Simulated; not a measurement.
Rows from a G0W0 calculation on MoSe2 (P6_3/mmc) (G0W0 on LDA, plane waves, PAW; 6×6×2 mesh, 956 empty bands, screening to 230 eV), in eV. Spin-orbit coupling is left out.

The database entry behind the starting cell has ideal inner coordinates that were not refined, so it need not match the best structure at ambient conditions.

| row | k | band | start | Σx | Σc at the solution | Vxc |
| --- | --- | --- | --- | --- | --- | --- |
| A | (0.167, 0.167, 0.000) | c2 | 13.840 | -14.187 | -4.620 | -19.270 |
| B | Γ | c1 | 14.655 | -13.851 | -4.426 | -18.551 |
| C | Γ | v2 | 11.413 | -17.972 | 1.315 | -16.206 |
| D | (0.167, 0.167, 0.000) | c1 | 13.027 | -13.349 | -3.964 | -17.620 |
| E | Γ | v1 | 12.216 | -19.607 | 0.172 | -19.405 |
| F | (0.167, 0.167, 0.000) | v1 | 11.028 | -19.711 | 0.903 | -18.785 |

**Question.** Work out each quasiparticle level and how far it moved.

The quasiparticle equation reads E = start + Σx + Σc(E) − Vxc.

| row | E (eV) | shift (eV) |
| --- | --- | --- |
| A | 14.302 | +0.463 |
| B | 14.929 | +0.274 |
| C | 10.962 | −0.452 |
| D | 13.335 | +0.308 |
| E | 12.186 | −0.030 |
| F | 11.005 | −0.023 |

The gap over the computed points goes from 0.81 eV to 1.15 eV.

Limits: not at the basis limit; no spin-orbit coupling; coarse k mesh.

The run (G0W0, LDA, MoSe2, 6 atoms, k-mesh 6×6×2, cutoff 420 eV, 956 empty bands, screening cutoff 230 eV, contour deformation) took 97 s on 1 × NVIDIA H100 80GB HBM3 (shared by up to 6 runs) with 3 threads of AMD EPYC 7R13 (Zen 3), shared host.

[Runs of the session that timed out or met a known fault of the program may be left out.]

[Cells called generated may have been cut or substituted from an entry of the Crystallography Open Database or the Materials Project.]

[Hosts, paths, dates, database ids (printed as entryN), source tags and the programs' standing remarks are cut or masked in the printed files.]
